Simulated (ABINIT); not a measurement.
# BaO (Fm-3m): a self-consistent loop beyond G0W0, cycle by cycle, part 4 of 4

How far does self-consistency move the gap of BaO (Fm-3m)?

ABINIT 10.8.3; PBE and many-body steps on it, plane waves. Known limits of the many-body steps: not at the basis limit; no spin-orbit coupling; coarse k mesh.

So far. Step 20 (Self-consistent COHSEX, cycle 6): Against the cycle before, the gap moves by −0.037 eV.

The database entry behind the starting cell differs from later determinations by our own check (about 0.7 % short), so it need not match the best structure at ambient conditions.

### 22. Screening, 4×4×4 mesh, 75 bands, screening to 136.1 eV

This step: RPA screening on PBE from quasiparticle energies and orbitals, plane waves, norm-conserving pseudopotentials.

File run.abi:

```
acell 3*1.0 Angstrom
rprim 
  -0.000000000000 2.750000000000 2.750000000000
  2.750000000000 -0.000000000000 2.750000000000
  2.750000000000 2.750000000000 -0.000000000000
ntypat 2
znucl 56 8
natom 2
typat 1 2
xred 
  0.000000000000 0.000000000000 0.000000000000
  0.500000000000 0.500000000000 0.500000000000
pp_dirpath "pseudos"
pseudos "Ba.upf, O.upf"
ecut 36
ngkpt 4 4 4
nshiftk 1
shiftk 0 0 0
kptopt 1
chksymbreak 0
istwfk *1
occopt 1
irdwfk 1
optdriver 3
nband 75
ecuteps 5
inclvkb 2
awtr 1
symchi 1
gwcalctyp 27
nfreqre 1
nfreqim 0
irdqps 1
nqptdm 7
qptdm 
  0.2500000000 0.0000000000 0.0000000000
  0.5000000000 0.0000000000 0.0000000000
  0.2500000000 0.2500000000 0.0000000000
  0.5000000000 0.2500000000 0.0000000000
  -0.2500000000 0.2500000000 0.0000000000
  0.5000000000 0.5000000000 0.0000000000
  -0.2500000000 0.5000000000 0.2500000000
indata_prefix "in"
outdata_prefix "out"
tmpdata_prefix "tmp"
```

File mrgscr.stdin:

```
2
merged
q0_SCR
out_SCR
1
```

Launch:

```
OMP_NUM_THREADS=1 mpirun -n 8 abinit run.abi > log; mrgscr < mrgscr.stdin
```

The program printed:

```text
.Version 10.8.3 of ABINIT. v10.8.2 released Aug 2026.

 Symmetries : space group Fm -3 m (#225); Bravais cF (face-center cubic)
[... echo of the input left out ...]
== DATASET  1 ==================================================================
-   mpi_nproc: 8, omp_nthreads: 1 (-1 if OMP is not activated)

--- !DatasetInfo
iteration_state: {dtset: 1, }
dimensions: {natom: 2, nkpt: 8, mband: 75, nsppol: 1, nspinor: 1, nspden: 1, mpw: 2914, }
cutoff_energies: {ecut:  36.0, pawecutdg:  -1.0, }
[...]
q-point number  1        q = ( 0.250000, 0.000000, 0.000000) [r.l.u.]
--------------------------------------------------------------------------------
[... chi0 elements left out ...]
  Average fulfillment of the sum rule on Im[epsilon] for q-point    2 :    106.18  [%]

--------------------------------------------------------------------------------
  q-point number  2        q = ( 0.500000, 0.000000, 0.000000) [r.l.u.]
--------------------------------------------------------------------------------
[... chi0 elements left out ...]
  Average fulfillment of the sum rule on Im[epsilon] for q-point    3 :     96.80  [%]

 [... 5 further q-points ...]
```

Wall time 4.6 s (8 MPI ranks of Intel Xeon 6975P-C (Granite Rapids), shared host); peak memory 1 GiB; 35 s of CPU time.

This step gave:

| Quantity | Value |
| --- | --- |
| plasma frequency | 23.03 eV |
| plane waves in the screening matrix | 169 |

This screening reads the quasiparticle levels of the cycle before.

### 23. Self-consistent COHSEX, cycle 7

This step: self-consistent COHSEX on PBE, plane waves, norm-conserving pseudopotentials.

Changes to run.abi since step 22:

```diff
@@ -23,14 +23,10 @@
 irdwfk 1
-optdriver 3
+optdriver 4
 nband 75
-ecuteps 5
-inclvkb 2
-awtr 1
-symchi 1
 gwcalctyp 27
-nfreqre 1
-nfreqim 0
-irdqps 1
-nqptdm 7
-qptdm 
+ecutsigx 36
+symsigma 0
+nkptgw 8
+kptgw 
+  0.0000000000 0.0000000000 0.0000000000
   0.2500000000 0.0000000000 0.0000000000
@@ -42,2 +38,15 @@
   -0.2500000000 0.5000000000 0.2500000000
+bdgw 
+  1 14
+  1 14
+  1 14
+  1 14
+  1 14
+  1 14
+  1 14
+  1 14
+ecuteps 5
+irdscr 1
+irdqps 1
+rhoqpmix 0.3
 indata_prefix "in"
```

Launch:

```
OMP_NUM_THREADS=1 mpirun -n 8 abinit run.abi > log
```

The program printed:

```text
.Version 10.8.3 of ABINIT. v10.8.2 released Aug 2026.

 Symmetries : space group Fm -3 m (#225); Bravais cF (face-center cubic)
[... echo of the input left out ...]
== DATASET  1 ==================================================================
-   mpi_nproc: 8, omp_nthreads: 1 (-1 if OMP is not activated)

--- !DatasetInfo
iteration_state: {dtset: 1, }
dimensions: {natom: 2, nkpt: 8, mband: 75, nsppol: 1, nspinor: 1, nspden: 1, mpw: 2914, }
cutoff_energies: {ecut:  36.0, pawecutdg:  -1.0, }
[...]
.  kptgw no:  3; Maximum DeltaE = (   0.014   0.000) for band index:  1
[...]
.  kptgw no:  7; Maximum DeltaE = (   0.014  -0.000) for band index:  1
.  kptgw no:  8; Maximum DeltaE = (   0.014  -0.000) for band index:  1

== END DATASET(S) ==============================================================
================================================================================

 -outvars: echo values of variables after computation  --------
           etotal      0.0000000000E+00
            nband          75
             nkpt           8
          spgroup         225
 [... the other variables as echoed above ...]

 Calculation completed.
```

The job ended after 15 s (8 MPI ranks; peak memory 2 GiB; 1.9 min of CPU time).

This step gave:

```
quasiparticle gap on the mesh                         : 4.682 eV
gap of the density functional on the mesh             : 1.938 eV
k of the valence top                                  : 0.5, 0.5, 0
k of the conduction bottom                            : 0.5, 0.5, 0
least direct quasiparticle gap on the computed points : 4.682 eV
```

Against the cycle before, the gap moves by +0.000 eV.

### 24. The runs together

Times are wall times on 8 MPI ranks of Intel Xeon 6975P-C (Granite Rapids), shared host, good to a factor of about two. A run's time includes the screening step that it read.

| run | mesh | bands | screening cutoff (eV) | DFT gap (eV) | gap on the mesh (eV) | direct (eV) | ε∞ used | time |
| --- | --- | --- | --- | --- | --- | --- | --- | --- |
| G0W0 | 4×4×4 | 75 | 136.1 | 1.938 | 2.808 | 2.808 | 4.17 | 8.8 s |
| self-consistent COHSEX, cycle 1 | 4×4×4 | 75 | 136.1 | 1.938 | 4.095 | 4.095 | 4.17 | 21 s |
| self-consistent COHSEX, cycle 2 | 4×4×4 | 75 | 136.1 | 1.938 | 4.735 | 4.735 | 3.39 | 22 s |
| self-consistent COHSEX, cycle 3 | 4×4×4 | 75 | 136.1 | 1.938 | 4.856 | 4.856 | 3.26 | 22 s |
| self-consistent COHSEX, cycle 4 | 4×4×4 | 75 | 136.1 | 1.938 | 4.798 | 4.798 | 3.24 | 22 s |
| self-consistent COHSEX, cycle 5 | 4×4×4 | 75 | 136.1 | 1.938 | 4.719 | 4.719 | 3.24 | 22 s |
| self-consistent COHSEX, cycle 6 | 4×4×4 | 75 | 136.1 | 1.938 | 4.682 | 4.682 | 3.26 | 22 s |
| self-consistent COHSEX, cycle 7 | 4×4×4 | 75 | 136.1 | 1.938 | 4.682 | 4.682 | 3.26 | 22 s |

### 25. Summary of results

| Quantity | Value |
| --- | --- |
| G0W0 | 2.808 eV |
| self-consistent COHSEX, cycle 1 | 4.095 eV |
| self-consistent COHSEX, cycle 2 | 4.735 eV |
| self-consistent COHSEX, cycle 3 | 4.856 eV |
| self-consistent COHSEX, cycle 4 | 4.798 eV |
| self-consistent COHSEX, cycle 5 | 4.719 eV |
| self-consistent COHSEX, cycle 6 | 4.682 eV |
| self-consistent COHSEX, cycle 7 | 4.682 eV |
| known limits | not at the basis limit; no spin-orbit coupling; coarse k mesh |

What this shows: Only the bands that the input lists are updated; the others, empty or deep, keep the functional's energies or take a rigid shift. Self-consistent COHSEX ends at 4.68 eV, +1.87 eV from G0W0, after 7 cycles that took 2.4 min beside the first screening; the last moved the gap by 0.000 eV. Bands and cutoff are finite, so the gap is not at the basis limit. The miss can reach some tenths of an eV and take either sign; the mesh is an error of its own. The 4×4×4 mesh is coarse for this cell, which bears on the long-range parts of exchange and screening. In the updated screening the q = 0 part is built from Kohn-Sham bands under a rigid shift, the other q from the quasiparticle levels. The many-body steps are scalar-relativistic: spin-orbit coupling is not in them.

[Paths, hosts, dates, memory and timing lines, banners, echoed tables and standing remarks are left out of the program output.]

[Logs are printed without paths, hosts, clocks, repeated set-up lines and the standing remarks that a program may print on its own settings, such as how far it seeks lower states.]

[Runs of the session that timed out or met a known fault of the program may be left out.]

[Hosts, paths, dates, database ids (printed as entryN), source tags and the programs' standing remarks are cut or masked in the printed files.]

[G0W0 gaps are taken among the corrected bands and points alone; a level outside them can change the order at an edge.]

[Where the unnamed code stands beside ABINIT at settings called matched, ABINIT's density can come from a denser mesh and the files from another edition; pairs whose starting gaps differed by over 0.03 eV were left out, so agreement reads better than it is.]
